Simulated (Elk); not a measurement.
**Electronic structure of magnetic CeAg2Ge2**

Aim: the bands and densities of states of CeAg2Ge2 in the lowest state of several starts.

Calculated with Elk 11.2.3 (patched build); PBE; all-electron APW+lo, Dirac cores, scalar-relativistic bands.

## Step 1: The structure

The structure is tetragonal, space group I4/mmm (No. 139). Conventional cell: a = 4.300 Å, b = 4.300 Å, c = 10.980 Å, α = 90.00°, β = 90.00°, γ = 90.00°. Nearest to Ce lie 8 Ge at 3.31 Å and 8 Ag at 3.49 Å. Nearest to Ag lie 4 Ge at 2.58 Å and 4 Ag at 3.04 Å and 4 Ce at 3.49 Å. Nearest to Ge lie 4 Ag at 2.58 Å and 1 Ge at 2.64 Å and 4 Ce at 3.31 Å. Farther neighbours are not listed.

## Step 2: Ground-state run

Bands and densities of states are read from a converged potential, so the magnetic state comes first.

This is the lowest of the starts that converged (ferro +).

The last three numbers of an atom's line are a seed field in its sphere. It points against the wanted moment and shrinks by the factor reducebf each loop.

Contents of elk.in:

```
tasks
  0

xctype
  20

reducebf
  0.6

epsengy
  1e-05

maxscl
  100

rgkmax
  7.0

nempty
  8

swidth
  0.003

lmaxi
  3

spinpol
  .true.

sppath
  './'

avec
  -4.06291116795 4.06291116795 10.37459642420
  4.06291116795 -4.06291116795 10.37459642420
  4.06291116795 4.06291116795 -10.37459642420

atoms
  3
  'Ce.in'
  1
  0.0000000000 0.0000000000 0.0000000000   0.000000 0.000000 -0.150000
  'Ag.in'
  2
  0.7500000000 0.2500000000 0.5000000000   0.000000 0.000000 0.000000
  0.2500000000 0.7500000000 0.5000000000   0.000000 0.000000 0.000000
  'Ge.in'
  2
  0.3800000000 0.3800000000 0.0000000000   0.000000 0.000000 0.000000
  0.6200000000 0.6200000000 0.0000000000   0.000000 0.000000 0.000000

ngridk
  8 8 8
```

Launch:

```bash
$ OMP_NUM_THREADS=4 elk
```

Numbers of over 12 decimals in the logs are rounded to 6 here.

What it wrote:

```text
Warning(init1): few empty states an atom for a second variation :    8.000000000
 they are its basis, with spin, DFT+U, afieldc (12 by default), in Hartree-Fock and RDMFT; 30 and more for pressures
Warning(gndstate): core states of species 1 leak from the muffin-tin :   0.1314591453E-03
Warning(gndstate): core states of species 3 leak from the muffin-tin :   0.5379930996E-03

--- INFO.OUT ---
┌─────────────────────────┐
│ Elk code version 11.2.3 │
└─────────────────────────┘

All units are atomic (Hartree, Bohr, etc.)

┌─────────────────────────────────────────────────┐
│ Ground-state run starting from atomic densities │
└─────────────────────────────────────────────────┘

Lattice vectors :
  -4.062911168       4.062911168       10.37459642
   4.062911168      -4.062911168       10.37459642
   4.062911168       4.062911168      -10.37459642

Species : 1 (Ce)
 parameters loaded from : Ce.in
 name : cerium
 nuclear charge    :   -58.00000000
 electronic charge :    58.00000000
 atomic mass :    255415.8431
 muffin-tin radius :    2.800000000
 number of radial points in muffin-tin :   1393
 inner part over the whole radius :   0.9900370278E-02
 number on inner part of muffin-tin    :    996
 approximate nuclear radius :   0.9281611070E-04
 number of mesh points to nuclear radius :    506
 atomic positions (lattice), magnetic fields (Cartesian) :
  1 :   0.00000000  0.00000000  0.00000000    0.00000000  0.00000000 -0.15000000

Species : 2 (Ag)
 parameters loaded from : Ag.in
 name : silver
 nuclear charge    :   -47.00000000
 electronic charge :    47.00000000
 atomic mass :    196631.6998
 muffin-tin radius :    2.509936484
 number of radial points in muffin-tin :   1193
 inner part over the whole radius :   0.9970479317E-02
 number on inner part of muffin-tin    :    849
 approximate nuclear radius :   0.8648227117E-04
 number of mesh points to nuclear radius :    426
 atomic positions (lattice), magnetic fields (Cartesian) :
  1 :  -0.25000000  0.25000000  0.50000000    0.00000000  0.00000000  0.00000000
  2 :   0.25000000 -0.25000000  0.50000000    0.00000000  0.00000000  0.00000000

Species : 3 (Ge)
 parameters loaded from : Ge.in
 name : germanium
 nuclear charge    :   -32.00000000
 electronic charge :    32.00000000
 atomic mass :    132414.6196
 muffin-tin radius :    2.316864447
 number of radial points in muffin-tin :    993
 inner part over the whole radius :   0.9852492390E-02
 number on inner part of muffin-tin    :    701
 approximate nuclear radius :   0.7637961215E-04
 number of mesh points to nuclear radius :    341
 atomic positions (lattice), magnetic fields (Cartesian) :
  1 :   0.38000000  0.38000000  0.00000000    0.00000000  0.00000000  0.00000000
  2 :  -0.38000000 -0.38000000  0.00000000    0.00000000  0.00000000  0.00000000

Total number of atoms per unit cell :    5
Total muffin-tin volume :    328.6077144
 ratio of muffin-tin to unit cell volume :   0.4797024074

Spin treatment :
 spin-polarised
 global magnetic field (Cartesian) :    0.000000000       0.000000000       0.000000000
 collinear magnetisation in z-direction

Number of Bravais lattice symmetries :   16
Number of crystal symmetries         :   16
Crystal has inversion symmetry
Real symmetric eigensolver will be used

k-point grid :      8     8     8
k-point offset :    0.000000000       0.000000000       0.000000000
k-point set is reduced with full crystal symmetry group
Total number of k-points :       59

Muffin-tin radius times maximum |G+k| :    7.000000000
 using average radius
Maximum |G+k| for APW functions       :    2.810431904
Maximum (1/2)|G+k|²                   :    3.949263745
Maximum |G| for potential and density :    12.00000000
Constant for pseudocharge density :    8
 order of it for each species :   15  15  15
 order of it for pair densities of each species (exact exchange by exxq0 0: 15) :   12  10   8
Radial integration step length :    1

G-vector grid sizes :     48    48    48
Number of G-vectors :    20027

Maximum angular momentum used for
 APW functions            :    8
 outer part of muffin-tin :    6
 inner part of muffin-tin :    3

Number of empty states         :     40
Total number of valence states :    160
Total number of core states    :    138

Third-order local-orbitals added for an l without core states : T
Total number of local-orbitals :    103

Exchange-correlation functional :     20     0     0
 Perdew-Burke-Ernzerhof, Phys. Rev. Lett. 77, 3865 (1996)
 gradient requirement :    1
 generalised gradient approximation (GGA)

Smearing type :    3
 Fermi-Dirac
Smearing width :   0.3000000000E-02
Effective electronic temperature (K) :    947.3250744

Mixing type :    3
 Broyden mixing, J. Phys. A: Math. Gen. 17, L317 (1984)

Kohn-Sham potential initialised from atomic data

┌──────────────────────────────┐
│ Self-consistent loop started │
└──────────────────────────────┘

┌─────────────────┐
│ Loop number : 1 │
└─────────────────┘

Energies :
 Fermi                       :     0.211813
 sum of occupied eigenvalues :     -14254.652711276
 electron kinetic            :      24893.880088600
 core electron kinetic       :      24145.229799435
 Coulomb                     :     -47925.752712859
 Coulomb potential           :     -38337.626658565
 nuclear-nuclear             :     -2640.2024565954
 electron-nuclear            :     -52298.209383241
 Hartree                     :      7012.6591269775
 Madelung                    :     -28756.939383577
 xc potential                :     -810.90065227356
 xc effective B-field        :    -0.51126377024948E-03
 external B-field            :      0.000000
 exchange                    :     -655.31747711050
 correlation                 :     -11.402873049170
 electron entropic           :    -0.17145882704284E-02
 total energy                :     -23698.594689007
 (external B-field energy excluded from total)

Density of states at Fermi energy :    58.89625335
 (states/Hartree/unit cell)

Estimated indirect band gap :   0.5351710159E-03
 from k-point 50 to k-point 14
Estimated direct band gap   :   0.3591045592E-02
 at k-point 31

Charges :
 core                        :    138.0000000
 valence                     :    78.00000000
 interstitial                :    8.948324525
 muffin-tins (core leakage)
  species : 1 (Ce)
   atom 1                    :    54.49071277     (  0.1808797097E-03)
  species : 2 (Ag)
   atom 1                    :    45.58548614     ( -0.3272543481E-06)
   atom 2                    :    45.58548614     ( -0.3272543481E-06)
  species : 3 (Ge)
   atom 1                    :    30.69499521     (  0.5528878437E-03)
   atom 2                    :    30.69499521     (  0.5528878437E-03)
 total in muffin-tins        :    207.0516755
 total calculated charge     :    215.9981809
 total charge                :    216.0000000
 error                       :   0.1819051804E-02

Moments :
 interstitial                :   0.7724164247E-01
 muffin-tins
  species : 1 (Ce)
   atom 1                    :   0.1560272489
  species : 2 (Ag)
   atom 1                    :  -0.5430458938E-02
   atom 2                    :  -0.5430458938E-02
  species : 3 (Ge)
   atom 1                    :  -0.8339637225E-02
   atom 2                    :  -0.8339637225E-02
 total in muffin-tins        :   0.1284870566
 total moment                :   0.2057286991

[... earlier loops left out ...]

┌──────────────────┐
│ Loop number : 29 │
└──────────────────┘

Energies :
 Fermi                       :     0.298751
 sum of occupied eigenvalues :     -14248.634906396
 electron kinetic            :      24924.855944314
 core electron kinetic       :      24147.989875618
 Coulomb                     :     -47954.176383587
 Coulomb potential           :     -38301.147885613
 nuclear-nuclear             :     -2640.2024565954
 electron-nuclear            :     -52392.385230726
 Hartree                     :      7078.4113037345
 Madelung                    :     -28803.602440780
 xc potential                :     -872.33426694870
 xc effective B-field        :    -0.86981353656955E-02
 external B-field            :      0.000000
 exchange                    :     -657.46136375312
 correlation                 :     -11.418975552929
 electron entropic           :    -0.63193773074912E-02
 total energy                :     -23698.207097956
 (external B-field energy excluded from total)

Density of states at Fermi energy :    202.6512012
 (states/Hartree/unit cell)

Estimated indirect band gap :   0.5560520790E-03
 from k-point 56 to k-point 53
Estimated direct band gap   :   0.1427560083E-02
 at k-point 56

Charges :
 core                        :    138.0000000
 valence                     :    78.00000000
 interstitial                :    7.903841677
 muffin-tins (core leakage)
  species : 1 (Ce)
   atom 1                    :    55.58077409     (  0.1314591453E-03)
  species : 2 (Ag)
   atom 1                    :    45.88152168     ( -0.3274100848E-06)
   atom 2                    :    45.88152168     ( -0.3274100848E-06)
  species : 3 (Ge)
   atom 1                    :    30.37617044     (  0.5379930996E-03)
   atom 2                    :    30.37617044     (  0.5379930996E-03)
 total in muffin-tins        :    208.0961583
 total calculated charge     :    215.9982782
 total charge                :    216.0000000
 error                       :   0.1721751751E-02

Moments :
 interstitial                :   0.5141722485E-01
 muffin-tins
  species : 1 (Ce)
   atom 1                    :   0.8146139531
  species : 2 (Ag)
   atom 1                    :  -0.3945798044E-02
   atom 2                    :  -0.3945798044E-02
  species : 3 (Ge)
   atom 1                    :  -0.5736930433E-02
   atom 2                    :  -0.5736930433E-02
 total in muffin-tins        :   0.7952484961
 total moment                :   0.8466657209

┌──────────────────────────────┐
│ Self-consistent loop stopped │
└──────────────────────────────┘

Warning : core states of species 1 leak from the muffin-tin :   0.1314591453E-03

Warning : core states of species 3 leak from the muffin-tin :   0.5379930996E-03

Wrote STATE.OUT
```

Run time: 12 min. Hardware: 4 threads of Arm Neoverse V1, shared host; peak memory 0.7 GiB; 45 min of CPU time.

Spin moment in the muffin-tin sphere by atom:

```csv
atom,spin moment in the muffin-tin sphere (μB)
Ce1,0.815
Ag2,-0.004
Ag3,-0.004
Ge4,-0.006
Ge5,-0.006
```

This step gave:

- density of states at the Fermi level: 7.447 states/eV/cell
- moment between the spheres: 0.05142 μB
- magnetization: 0.8467 μB
- final state: ferromagnetic

## Step 3: Levels along a path and on the mesh

The potential is kept. Point names follow a standard table for this cell's lattice and can differ from other conventions. The density of states is interpolated from the levels on the mesh (so its value at the Fermi level can differ from the smeared one of the ground-state run), and the bands are solved anew along a path of special points.

elk.in: that of step 2 with these lines changed.

```diff
@@ -1,3 +1,7 @@
 tasks
-  0
+  10
+  20
+  15
+  33
+  73
 
@@ -42,3 +46,3 @@
   1
-  0.0000000000 0.0000000000 0.0000000000   0.000000 0.000000 -0.150000
+  0.0000000000 0.0000000000 0.0000000000   0.000000 0.000000 -0.000150
   'Ag.in'
@@ -54 +58,22 @@
   8 8 8
+
+wplot
+  300 60 1
+  -0.35000 0.25000
+
+plot1d
+  7 84
+  0.00000000 0.00000000 0.00000000
+  0.00000000 0.00000000 0.50000000
+  0.25000000 0.25000000 0.25000000
+  0.00000000 0.50000000 0.00000000
+  0.00000000 0.00000000 0.00000000
+  0.50000000 0.50000000 -0.50000000
+  0.28834178 0.71165822 -0.28834178
+
+plot3d
+  0 0 0
+  1 0 0
+  0 1 0
+  0 0 1
+  32 32 32
```

Launch:

```bash
$ OMP_NUM_THREADS=4 elk
```

What it wrote:

```text
┌─────────────────────────────────┐
│ Elk code version 11.2.3 started │
└─────────────────────────────────┘

Info(readinput): the functional depends on the density's gradient
 muffin-tin radial points multiplied by    2.00000
 (not where nrmtscf is given)

┌───────────────────┐
│ Current task : 10 │
└───────────────────┘
Info(checkmt): changed muffin-tin radius of species 2 (Ag) from   2.6000 to   2.5099
Info(checkmt): changed muffin-tin radius of species 3 (Ge) from   2.4000 to   2.3169

Info(writedos):
 Total density of states written to TDOS.OUT

 Partial density of states written to PDOS_Sss_Aaaaa.OUT
 for all species and atoms

 Spin-quantisation axis :    0.000000000       0.000000000       1.000000000

 Eigenvalues of a random matrix symmetrised with the site
 symmetries in the Yₗₘ basis written to ELMIREP.OUT for all
 species and atoms. Degenerate eigenvalues correspond to
 irreducible representations of each site symmetry group

 Interstitial density of states written to IDOS.OUT

 Fermi energy is at zero in plots

 DOS units are states/Hartree/unit cell

┌───────────────────┐
│ Current task : 20 │
└───────────────────┘

Info(bandstr):
 Band structure plot written to BAND.OUT

 Fermi energy is at zero in plot

 Vertex location lines written to BANDLINES.OUT

┌───────────────────┐
│ Current task : 15 │
└───────────────────┘

Warning(init1): few empty states an atom for a second variation :    8.000000000
 they are its basis, with spin, DFT+U, afieldc (12 by default), in Hartree-Fock and RDMFT; 30 and more for pressures

Info(writelsj):
 muffin-tin L, S and J expectation values written to LSJ.OUT

┌───────────────────┐
│ Current task : 33 │
└───────────────────┘

Info(rhoplot): 3D density plot written to RHO3D.OUT

┌───────────────────┐
│ Current task : 73 │
└───────────────────┘

Info(vecplot):
 3D magnetisation density written to MAG3D.OUT

┌──────────────────┐
│ Elk code stopped │
└──────────────────┘
```

Run time: 4 min. Hardware: 4 threads; peak memory 0.85 GiB.

The electronic bands at the labelled points (eV, zero at the Fermi level; # counts the bands kept):

```csv
point,up #15,up #16,up #17,up #18,down #15,down #16,down #17,down #18
Γ,-0.62,-0.17,-0.16,0.13,-0.51,0.15,0.16,0.53
0.52 of the way,-1.39,-1.23,0.17,0.18,-1.33,-1.17,0.66,0.69
X,-2.15,-1.88,0.02,0.13,-2.10,-1.84,0.54,0.58
halfway,-2.10,-1.92,-0.01,0.13,-2.05,-1.87,0.44,0.59
P,-2.01,-2.01,-0.06,0.13,-1.96,-1.96,0.30,0.60
0.47 of the way,-1.42,-1.26,0.10,0.15,-1.38,-1.23,0.46,0.64
N,-0.40,-0.07,0.13,0.20,-0.19,0.29,0.45,0.64
halfway,-1.03,-0.27,0.06,0.19,-0.97,-0.08,0.48,0.68
Γ,-0.62,-0.17,-0.16,0.13,-0.51,0.15,0.16,0.53
halfway,-0.47,0.05,0.06,0.12,-0.36,0.43,0.44,0.53
M,-0.33,-0.11,0.11,0.17,-0.23,0.28,0.53,0.64
0.46 of the way,-0.24,0.01,0.03,0.11,-0.09,0.33,0.46,0.67
S,-1.24,-0.02,0.10,0.13,-1.18,0.56,0.63,0.64
```

The density of states has structure finer than the step of the table below, so its rows give means over 1 eV, whole bins alone (the curve runs from -9.52 to 6.75 eV). Peaks (eV: height): up -5.0: 8.34, 0.2: 20.7; down -5.0: 8.37, 0.7: 20.7; Ce1 f up 0.2: 19.2; Ce1 f down 0.7: 19.0; Ag2 d up -5.9: 1.92, -5.6: 3.13, -5.0: 3.63.

The density of states by energy, zero at the Fermi level; means over each step; 7 of 8 lines; values in states/eV/cell:

```csv
energy (eV),up,down,Ce1 f up,Ce1 f down,Ag2 d up,Ag2 d down,Ge4 p up
-9,0.938,0.943,0.00106,0.00100,0.0794,0.0802,0.0128
-8,0.0575,0.0522,1.6e-4,1.4e-4,0.00630,0.00572,7.2e-4
-7,0.0255,0.0231,0,0,0.00737,0.00666,0.00126
-6,4.09,4.08,0.00302,0.00271,1.52,1.52,0.102
-5,5.61,5.62,0.00493,0.00438,2.34,2.34,0.0671
-4,0.874,0.865,0.00431,0.00366,0.192,0.190,0.0565
-3,0.806,0.780,0.00722,0.00546,0.0904,0.0862,0.0668
-2,1.46,1.40,0.0268,0.0168,0.131,0.129,0.136
-1,1.47,1.43,0.142,0.0593,0.0928,0.0953,0.131
0,7.01,1.15,6.07,0.433,0.0497,0.0433,0.0526
1,1.22,7.01,0.403,5.97,0.0440,0.0492,0.0542
2,1.19,1.23,0.0690,0.174,0.0488,0.0471,0.0533
3,1.81,1.73,0.0528,0.0747,0.0439,0.0451,0.0715
4,2.21,2.30,0.0398,0.0555,0.0447,0.0460,0.141
5,1.28,1.39,0.0172,0.0215,0.0310,0.0319,0.0827
6,1.00,1.00,0.0153,0.0168,0.0226,0.0227,0.0694
```

## Step 4: What came out

| Item | Value |
| --- | --- |
| state | ferromagnetic |
| largest moment | 0.815 μB |

Right at the Fermi level (the table gives means over its steps) the density of states is 3.4 states/eV a cell for spin up and 0.83 for spin down. Within the window shown, the centres of the Ce1 f states of the two spins lie 0.53 eV apart, a rough measure of the splitting of the spins. The state is the lowest of the starts that converged; no opposed start was among them. These are Kohn–Sham levels without spin–orbit coupling. Open f shells have many stationary orbital fillings, so the state need not be the lowest, and spin-only moments miss the orbital part. Without a U the functional spreads the 4f electrons too much, so the state and its energies are unreliable.

[Logs and program files are shortened in this print: banners, set-up blocks, solver, clock and traceback lines can be left out without a mark of their own.]

[Logs are printed without paths, hosts, clocks, repeated set-up lines and the standing remarks that a program may print on its own settings, such as how far it seeks lower states.]

[Hosts, paths, dates, database ids (printed as entryN), source tags and the programs' standing remarks are cut or masked in the printed files.]

[Where a cell is said to come from a database of computed structures, the database is the Materials Project.]
